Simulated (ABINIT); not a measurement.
**How the form of the self-energy moves the gap of FeAs2 (Lollingite)**

Aim: compare treatments of exchange, screening and correlation for the gap of FeAs2 (Lollingite).

Program: ABINIT 10.8.3. Level of theory: LDA and many-body steps on it, plane waves. Results are calculated unless marked as measured.

**The experiments to reproduce.**

- Gap 200 meV: transport activation gap from resistivity above 200 K; electrical resistivity, thermal activation fit; bulk crystal (single crystal grown by chemical vapor transport) (“Highly Dispersive Electron Relaxation and Colossal Thermoelectricity in the Correlated Semiconductor FeSb2”, 2013, arxiv:1309.3048).

### 1. The starting structure

Symmetry: Pnnm, No. 58, orthorhombic system. Conventional cell: a = 5.301 Å, b = 5.986 Å, c = 2.882 Å, α = 90.00°, β = 90.00°, γ = 90.00°. Fe has 6 As at 2.36 to 2.39 Å nearest. Nearest to As lie 3 Fe at 2.36 to 2.39 Å and 1 As at 2.49 Å. Farther neighbours are not listed.

The cell and positions come from the Crystallography Open Database and are kept as given unless a step says otherwise.

### 2. Empty states on the mesh, 2×2×4 mesh, 300 bands

This step: ABINIT 10.8.3; DFT, LDA, plane waves, norm-conserving pseudopotentials.

The sums over transitions need many empty states on a uniform mesh; this step solves for them.

Input file run.abi:

```
acell 3*1.0 Angstrom
rprim 
  5.301200000000 0.000000000000 0.000000000000
  0.000000000000 5.985800000000 0.000000000000
  0.000000000000 0.000000000000 2.882200000000
ntypat 2
znucl 26 33
natom 6
typat 1 1 2 2 2 2
xred 
  0.000000000000 0.000000000000 -0.000000000000
  0.500000000000 0.500000000000 0.500000000000
  0.176300000000 0.362400000000 -0.000000000000
  0.823700000000 0.637600000000 -0.000000000000
  0.676300000000 0.137600000000 0.500000000000
  0.323700000000 0.862400000000 0.500000000000
pp_dirpath "pseudos"
pseudos "Fe.upf, As.upf"
ecut 65
ngkpt 2 2 4
nshiftk 1
shiftk 0 0 0
kptopt 1
chksymbreak 0
iscf -2
irdden 1
istwfk *1
nband 300
nbdbuf 26
tolwfr 1e-09
nstep 60
prtvol 0
indata_prefix "in"
outdata_prefix "out"
tmpdata_prefix "tmp"
```

Command:

```console
> OMP_NUM_THREADS=1 mpirun -n 8 abinit run.abi > log
```

Numbers of over 12 decimals in the logs are rounded to 6 here.

Output:

```text
.Version 10.8.3 of ABINIT. v10.8.2 released Aug 2026.

 Symmetries : space group Pn n m (# 58); Bravais oP (primitive ortho.)
[... echo of the input left out ...]
== DATASET  1 ==================================================================
-   mpi_nproc: 8, omp_nthreads: 1 (-1 if OMP is not activated)
-    --> not optimal distribution: autoparal keyword recommended in input file <--

--- !DatasetInfo
iteration_state: {dtset: 1, }
dimensions: {natom: 6, nkpt: 12, mband: 300, nsppol: 1, nspinor: 1, nspden: 1, mpw: 15496, }
cutoff_energies: {ecut:  65.0, pawecutdg:  -1.0, }
[...]
3.66876    3.70970    3.71384    3.72691    3.73220    3.74040    3.75220    3.76285
   3.78922    3.79687    3.81430    3.81899    3.82019    3.82267    3.83500    3.87368
   3.87876    3.88196    3.88956    3.93822
 prteigrs : prtvol=0 or 1, do not print more k-points.

== END DATASET(S) ==============================================================
================================================================================

 -outvars: echo values of variables after computation  --------
            nband         300
             nkpt          12
          spgroup          58
 [... the other variables as echoed above ...]

 Calculation completed.
```

Elapsed: 8.8 min, on 8 MPI ranks of Arm Neoverse V2, shared host; peak memory 1.9 GiB; 70 min of CPU time.

Numbers from this step:

```
gap                                                           : 0.2727 eV
k of the valence top                                          : 0, 0.5, 0.25
k of the conduction bottom                                    : 0, 0, 0.25
least direct gap                                              : 0.5777 eV
k points computed                                             : 12
lowest point of the top converged band, above the valence top : 87.7548 eV
```

On this mesh the gap is 0.273 eV.

The density comes from a self-consistent run that is not shown.

### 3. Screening, 2×2×4 mesh, 148 bands, screening to 141.5 eV

The RPA dielectric matrix is built and inverted for each q.

This step: RPA screening on LDA, plane waves, norm-conserving pseudopotentials.

Edit run.abi of step 2 so:

```diff
@@ -24,10 +24,11 @@
 chksymbreak 0
-iscf -2
-irdden 1
 istwfk *1
-nband 300
-nbdbuf 26
-tolwfr 1e-09
-nstep 60
-prtvol 0
+occopt 1
+irdwfk 1
+optdriver 3
+nband 148
+ecuteps 5.2
+inclvkb 2
+awtr 1
+symchi 1
 indata_prefix "in"
@@ -35 +36,2 @@
 tmpdata_prefix "tmp"
+gwmem 10
```

Output:

```text
.Version 10.8.3 of ABINIT. v10.8.2 released Aug 2026.

 Symmetries : space group Pn n m (# 58); Bravais oP (primitive ortho.)
[... echo of the input left out ...]
== DATASET  1 ==================================================================
-   mpi_nproc: 8, omp_nthreads: 1 (-1 if OMP is not activated)

--- !DatasetInfo
iteration_state: {dtset: 1, }
dimensions: {natom: 6, nkpt: 12, mband: 148, nsppol: 1, nspinor: 1, nspden: 1, mpw: 15496, }
cutoff_energies: {ecut:  65.0, pawecutdg:  -1.0, }
electrons: {nelect:   1.24000000E+02, charge:   0.00000000E+00, occopt:   1.00000000E+00, tsmear:   1.00000000E-02, }

 SCREENING: Calculation of the susceptibility and dielectric matrices

 Based on a program developped by R.W. Godby, V. Olevano, G. Onida, and L. Reining.
 Incorporated in ABINIT by V. Olevano, G.-M. Rignanese, and M. Torrent.
.Using double precision arithmetic ; gwpc =  8

[... cell and pseudopotentials left out ...]
--------------------------------------------------------------------------------

 ==== K-mesh for the wavefunctions ====
 Number of points in the irreducible wedge :    12
[... list of points left out ...]
 Together with  8 symmetry operations and time-reversal symmetry
 yields    16 points in the full Brillouin Zone.

 ==== Q-mesh for the screening function ====
 Number of points in the irreducible wedge :    12
[... list of points left out ...]
 Together with  8 symmetry operations and time-reversal symmetry
 yields    16 points in the full Brillouin Zone.

 setmesh: FFT mesh size selected  =    54x   60x   30
          total number of points  =        97200

 vcoul_init : cutoff-mode = AUXILIARY_FUNCTION
 q-points for optical limit:   1
     1)      0.000010    0.000020    0.000030

- screening: taking advantage of time-reversal symmetry
- Maximum band index for partially occupied states nbvw = 62
- Remaining bands to be divided among processors   nbcw = 86
- Number of bands treated by each node ~10

 Number of electrons calculated from density =  124.0000; Expected =  124.0000
 average of density, n =  0.200911
 r_s =    1.0592
 omega_plasma =   43.2372 [eV]

 calculating chi0 at frequencies [eV] :
  1    0.000000E+00    0.000000E+00
  2    0.000000E+00    4.323723E+01

--------------------------------------------------------------------------------
  q-point number  1        q = ( 0.000000, 0.000000, 0.000000) [r.l.u.]
--------------------------------------------------------------------------------
[... chi0 elements left out ...]
 For q-point:  0.000010 0.000020 0.000030
  dielectric constant =  26.8692
  dielectric constant without local fields =  27.8857

  Average fulfillment of the sum rule on Im[epsilon] for q-point    1 :     26.63  [%]
[... wings left out ...]
  q-point number  2        q = ( 0.500000, 0.000000, 0.000000) [r.l.u.]
--------------------------------------------------------------------------------
[... chi0 elements left out ...]
  Average fulfillment of the sum rule on Im[epsilon] for q-point    2 :     29.69  [%]

 [... 10 further q-points ...]
```

Elapsed: 5.2 min, on 8 MPI ranks; peak memory 3.3 GiB.

This step gave:

- ε∞ with local fields, on this mesh, along the program's q direction: 26.87
- the same without local fields: 27.89
- plasma frequency: 43.24 eV
- plane waves in the screening matrix: 345

Local fields lower ε∞ by 4 %. On a Γ-centred mesh this coarse the value itself is usually too large, while a short band sum pulls it down.

### 4. G0W0, Godby-Needs plasmon pole

The self-energy is evaluated for the states that the input lists, and the levels follow from it, in one-shot runs by the linearised quasiparticle equation.

This step: G0W0 on LDA, plane waves, norm-conserving pseudopotentials.

Edit run.abi of step 3 so:

```diff
@@ -27,8 +27,21 @@
 irdwfk 1
-optdriver 3
+optdriver 4
 nband 148
+gwcalctyp 0
+ecutsigx 65
+symsigma 1
+nkptgw 4
+kptgw 
+  0.0000000000 0.5000000000 0.2500000000
+  0.0000000000 0.0000000000 0.2500000000
+  0.5000000000 0.5000000000 0.5000000000
+  0.0000000000 0.0000000000 0.0000000000
+bdgw 
+  61 64
+  61 64
+  61 64
+  61 64
 ecuteps 5.2
-inclvkb 2
-awtr 1
-symchi 1
+irdscr 1
+ppmodel 1
 indata_prefix "in"
```

Output:

```text
.Version 10.8.3 of ABINIT. v10.8.2 released Aug 2026.

 Symmetries : space group Pn n m (# 58); Bravais oP (primitive ortho.)
[... echo of the input left out ...]
== DATASET  1 ==================================================================
-   mpi_nproc: 8, omp_nthreads: 1 (-1 if OMP is not activated)

--- !DatasetInfo
iteration_state: {dtset: 1, }
dimensions: {natom: 6, nkpt: 12, mband: 148, nsppol: 1, nspinor: 1, nspden: 1, mpw: 15496, }
cutoff_energies: {ecut:  65.0, pawecutdg:  -1.0, }
electrons: {nelect:   1.24000000E+02, charge:   0.00000000E+00, occopt:   1.00000000E+00, tsmear:   1.00000000E-02, }

 SIGMA: Calculation of the GW corrections

 Based on a program developped by R.W. Godby, V. Olevano, G. Onida, and L. Reining.
 Incorporated in ABINIT by V. Olevano, G.-M. Rignanese, and M. Torrent.
.Using double precision arithmetic ; gwpc =  8

[... cell and pseudopotentials left out ...]
--------------------------------------------------------------------------------

 ==== K-mesh for the wavefunctions ====
 Number of points in the irreducible wedge :    12
[... list of points left out ...]
 Together with  8 symmetry operations and time-reversal symmetry
 yields    16 points in the full Brillouin Zone.

 ==== Q-mesh for screening function ====
 Number of points in the irreducible wedge :    12
[... list of points left out ...]
 Together with  8 symmetry operations and time-reversal symmetry
 yields    16 points in the full Brillouin Zone.

 vcoul_init : cutoff-mode = AUXILIARY_FUNCTION
 q-points for optical limit:   1
     1)      0.000010    0.000020    0.000030
 setmesh: FFT mesh size selected  =    90x   96x   48
          total number of points  =       414720

 Number of electrons calculated from density =  124.0000; Expected =  124.0000
 average of density, n =  0.200911
 r_s =    1.0592
 omega_plasma =   43.2372 [eV]

 === KS Band Gaps ===
  >>>> For spin  1
   Minimum direct gap =   0.5776 [eV], located at k-point      :   0.5000  0.5000  0.5000
   Fundamental gap    =   0.2725 [eV], Top of valence bands at :   0.0000  0.5000  0.2500
                                       Bottom of conduction at :   0.0000  0.0000  0.2500
 SIGMA fundamental parameters:
 PLASMON POLE MODEL  1
 number of plane-waves for SigmaX                15443
 number of plane-waves for SigmaC and W            345
 number of plane-waves for wavefunctions         15443
 number of bands                                   148
 number of independent spin polarizations            1
 number of spinorial components                      1
 number of k-points in IBZ                          12
 number of q-points in IBZ                          12
 number of symmetry operations                       8
 number of k-points in BZ                           16
 number of q-points in BZ                           16
 number of frequencies for dSigma/dE                 9
 frequency step for dSigma/dE [eV]                0.25
 number of omega for Sigma on real axis              0
 max omega for Sigma on real axis  [eV]           0.00
 zcut for avoiding poles [eV]                     0.10

 EPSILON^-1 parameters (SCR file):
 dimension of the eps^-1 matrix on file            345
 dimension of the eps^-1 matrix used               345
 number of plane-waves for wavefunctions         15443
 number of bands                                   148
 number of q-points in IBZ                          12
 number of frequencies                               2
 number of real frequencies                          1
 number of imag frequencies                          1

 matrix elements of self-energy operator (all in [eV])

 Perturbative Calculation

--- !SelfEnergy_ee
iteration_state: {dtset: 1, }
kpoint     : [   0.000,    0.500,    0.250, ]
spin       : 1
KS_gap     :    0.788
QP_gap     :    0.957
Delta_QP_KS:    0.169
data: !SigmaeeData |
     Band     E0 <VxcDFT>   SigX SigC(E0)      Z dSigC/dE  Sig(E)    E-E0       E
       61   9.792 -23.904 -26.891   4.308   0.731  -0.368 -22.939   0.965  10.757
       62   9.792 -23.904 -26.891   4.308   0.731  -0.368 -22.939   0.965  10.757
       63  10.580 -24.437 -21.702  -1.185   0.732  -0.367 -23.303   1.134  11.714
       64  10.580 -24.437 -21.702  -1.185   0.732  -0.367 -23.303   1.134  11.714

--- !SelfEnergy_ee
iteration_state: {dtset: 1, }
kpoint     : [   0.000,    0.000,    0.250, ]
spin       : 1
KS_gap     :    0.672
QP_gap     :    0.737
Delta_QP_KS:    0.065
data: !SigmaeeData |
     Band     E0 <VxcDFT>   SigX SigC(E0)      Z dSigC/dE  Sig(E)    E-E0       E
       61   9.230 -24.880 -29.154   5.716   0.716  -0.397 -23.848   1.031  10.261
       62   9.393 -25.937 -27.276   2.888   0.720  -0.389 -24.822   1.115  10.508
[...]
--- !SelfEnergy_ee
iteration_state: {dtset: 1, }
kpoint     : [   0.500,    0.500,    0.500, ]
spin       : 1
KS_gap     :    0.578
QP_gap     :    1.177
Delta_QP_KS:    0.599
data: !SigmaeeData |
     Band     E0 <VxcDFT>   SigX SigC(E0)      Z dSigC/dE  Sig(E)    E-E0       E
[...]
--- !SelfEnergy_ee
iteration_state: {dtset: 1, }
kpoint     : [   0.000,    0.000,    0.000, ]
spin       : 1
KS_gap     :    1.645
QP_gap     :    1.800
Delta_QP_KS:    0.155
data: !SigmaeeData |
     Band     E0 <VxcDFT>   SigX SigC(E0)      Z dSigC/dE  Sig(E)    E-E0       E
[...]
62   9.761 -27.657 -32.576   6.532   0.703  -0.423 -26.524   1.133  10.895
       63  11.406 -27.004 -23.531  -1.703   0.728  -0.374 -25.716   1.288  12.694
       64  12.282 -14.595 -10.086  -3.455   0.804  -0.244 -13.748   0.848  13.129

== END DATASET(S) ==============================================================
================================================================================

 -outvars: echo values of variables after computation  --------
           etotal      0.0000000000E+00
            nband         148
             nkpt          12
          spgroup          58
 [... the other variables as echoed above ...]

 Calculation completed.
```

The job ended after 36 s (8 MPI ranks; peak memory 2.6 GiB).

This step gave:

```yaml
g0w0_gap_on_the_mesh: 0.3500 eV
starting_gap_on_the_mesh: 0.2727 eV
k_of_the_valence_top: 0, 0, 0
k_of_the_conduction_bottom: 0, 0, 0.25
z_at_the_valence_top: 0.703
z_at_the_conduction_bottom: 0.722
least_direct_g0w0_gap_on_the_computed_points: 0.7370 eV
```

The gap on the mesh goes from 0.27 eV to 0.35 eV, a correction of +0.08 eV.

### 5. G0W0, Hybertsen-Louie plasmon pole

Edit run.abi of step 4 so:

```diff
@@ -45,3 +45,3 @@
 irdscr 1
-ppmodel 1
+ppmodel 2
 indata_prefix "in"
```

Output:

```text
.Version 10.8.3 of ABINIT. v10.8.2 released Aug 2026.

 Symmetries : space group Pn n m (# 58); Bravais oP (primitive ortho.)
[... echo of the input left out ...]
== DATASET  1 ==================================================================
-   mpi_nproc: 8, omp_nthreads: 1 (-1 if OMP is not activated)

--- !DatasetInfo
iteration_state: {dtset: 1, }
dimensions: {natom: 6, nkpt: 12, mband: 148, nsppol: 1, nspinor: 1, nspden: 1, mpw: 15496, }
cutoff_energies: {ecut:  65.0, pawecutdg:  -1.0, }
electrons: {nelect:   1.24000000E+02, charge:   0.00000000E+00, occopt:   1.00000000E+00, tsmear:   1.00000000E-02, }

 SIGMA: Calculation of the GW corrections

 Based on a program developped by R.W. Godby, V. Olevano, G. Onida, and L. Reining.
 Incorporated in ABINIT by V. Olevano, G.-M. Rignanese, and M. Torrent.
.Using double precision arithmetic ; gwpc =  8

[... cell and pseudopotentials left out ...]
--------------------------------------------------------------------------------

 ==== K-mesh for the wavefunctions ====
 Number of points in the irreducible wedge :    12
[... list of points left out ...]
 Together with  8 symmetry operations and time-reversal symmetry
 yields    16 points in the full Brillouin Zone.

 ==== Q-mesh for screening function ====
 Number of points in the irreducible wedge :    12
[... list of points left out ...]
 Together with  8 symmetry operations and time-reversal symmetry
 yields    16 points in the full Brillouin Zone.

 vcoul_init : cutoff-mode = AUXILIARY_FUNCTION
 q-points for optical limit:   1
     1)      0.000010    0.000020    0.000030
 setmesh: FFT mesh size selected  =    90x   96x   48
          total number of points  =       414720

 Number of electrons calculated from density =  124.0000; Expected =  124.0000
[...]
matrix elements of self-energy operator (all in [eV])

 Perturbative Calculation

--- !SelfEnergy_ee
iteration_state: {dtset: 1, }
kpoint     : [   0.000,    0.500,    0.250, ]
spin       : 1
KS_gap     :    0.788
QP_gap     :    1.240
Delta_QP_KS:    0.452
data: !SigmaeeData |
     Band     E0 <VxcDFT>   SigX SigC(E0)      Z dSigC/dE  Sig(E)    E-E0       E
       61   9.792 -23.904 -26.891   3.880   0.855  -0.170 -23.141   0.763  10.555
       62   9.792 -23.904 -26.891   3.880   0.855  -0.170 -23.141   0.763  10.555
       63  10.580 -24.437 -21.702  -1.314   0.855  -0.170 -23.222   1.215  11.795
[...]
--- !SelfEnergy_ee
iteration_state: {dtset: 1, }
kpoint     : [   0.000,    0.000,    0.250, ]
spin       : 1
KS_gap     :    0.672
QP_gap     :    0.790
Delta_QP_KS:    0.118
data: !SigmaeeData |
     Band     E0 <VxcDFT>   SigX SigC(E0)      Z dSigC/dE  Sig(E)    E-E0       E
[...]
--- !SelfEnergy_ee
iteration_state: {dtset: 1, }
kpoint     : [   0.500,    0.500,    0.500, ]
spin       : 1
KS_gap     :    0.578
QP_gap     :    1.948
Delta_QP_KS:    1.370
data: !SigmaeeData |
     Band     E0 <VxcDFT>   SigX SigC(E0)      Z dSigC/dE  Sig(E)    E-E0       E
[...]
--- !SelfEnergy_ee
iteration_state: {dtset: 1, }
kpoint     : [   0.000,    0.000,    0.000, ]
spin       : 1
KS_gap     :    1.645
QP_gap     :    2.309
Delta_QP_KS:    0.664
data: !SigmaeeData |
     Band     E0 <VxcDFT>   SigX SigC(E0)      Z dSigC/dE  Sig(E)    E-E0       E
[...]
63  11.406 -27.004 -23.531  -1.664   0.853  -0.173 -25.462   1.543  12.949
       64  12.282 -14.595 -10.086  -3.759   0.882  -0.134 -13.934   0.662  12.944

== END DATASET(S) ==============================================================
================================================================================

 -outvars: echo values of variables after computation  --------
           etotal      0.0000000000E+00
            nband         148
             nkpt          12
          spgroup          58
 [... the other variables as echoed above ...]

 Calculation completed.
```

It took 36 s on 8 MPI ranks; peak memory 2.5 GiB; 4.8 min of CPU time.

Numbers from this step:

- G0W0 gap on the mesh: 0.7410 eV
- starting gap on the mesh: 0.2727 eV
- k of the valence top: 0, 0, 0
- k of the conduction bottom: 0, 0, 0.25
- Z at the valence top: 0.844
- Z at the conduction bottom: 0.851
- least direct G0W0 gap on the computed points: 0.7900 eV

Against G0W0 in ABINIT (2×2×4 mesh, 148 bands, screening to 141.5 eV, Godby-Needs plasmon pole), the gap moves by +0.391 eV.

### 6. G0W0, Engel-Farid plasmon pole

Edit run.abi of step 5 so:

```diff
@@ -45,3 +45,3 @@
 irdscr 1
-ppmodel 2
+ppmodel 4
 indata_prefix "in"
```

Output:

```text
.Version 10.8.3 of ABINIT. v10.8.2 released Aug 2026.

 Symmetries : space group Pn n m (# 58); Bravais oP (primitive ortho.)
[... echo of the input left out ...]
== DATASET  1 ==================================================================
-   mpi_nproc: 8, omp_nthreads: 1 (-1 if OMP is not activated)

--- !DatasetInfo
iteration_state: {dtset: 1, }
dimensions: {natom: 6, nkpt: 12, mband: 148, nsppol: 1, nspinor: 1, nspden: 1, mpw: 15496, }
cutoff_energies: {ecut:  65.0, pawecutdg:  -1.0, }
[...]
Band     E0 <VxcDFT>   SigX SigC(E0)      Z dSigC/dE  Sig(E)    E-E0       E
[...]
63  11.406 -27.004 -23.531  -1.544   0.756  -0.323 -25.547   1.457  12.864
       64  12.282 -14.595 -10.086  -3.603   0.821  -0.218 -13.851   0.744  13.026

== END DATASET(S) ==============================================================
================================================================================

 -outvars: echo values of variables after computation  --------
           etotal      0.0000000000E+00
            nband         148
             nkpt          12
          spgroup          58
 [... the other variables as echoed above ...]

 Calculation completed.
```

Elapsed: 26 s, on 8 MPI ranks; peak memory 2.3 GiB; 3.4 min of CPU time.

Numbers from this step:

- G0W0 gap on the mesh: 0.3390 eV
- starting gap on the mesh: 0.2727 eV
- k of the valence top: 0, 0, 0
- k of the conduction bottom: 0, 0, 0.25
- least direct G0W0 gap on the computed points: 0.7650 eV

Against G0W0 in ABINIT (2×2×4 mesh, 148 bands, screening to 141.5 eV, Godby-Needs plasmon pole), the gap moves by −0.011 eV.

[end of part 1 of 2]

[Paths, hosts, dates, memory and timing lines, banners, echoed tables and standing remarks are left out of the program output.]

[Logs are printed without paths, hosts, clocks, repeated set-up lines and the standing remarks that a program may print on its own settings, such as how far it seeks lower states.]

[Runs of the session that timed out or met a known fault of the program may be left out.]

[Hosts, paths, dates, database ids (printed as entryN), source tags and the programs' standing remarks are cut or masked in the printed files.]

[G0W0 gaps are taken among the corrected bands and points alone; a level outside them can change the order at an edge.]

[Where the unnamed code stands beside ABINIT at settings called matched, ABINIT's density can come from a denser mesh and the files from another edition; pairs whose starting gaps differed by over 0.03 eV were left out, so agreement reads better than it is.]
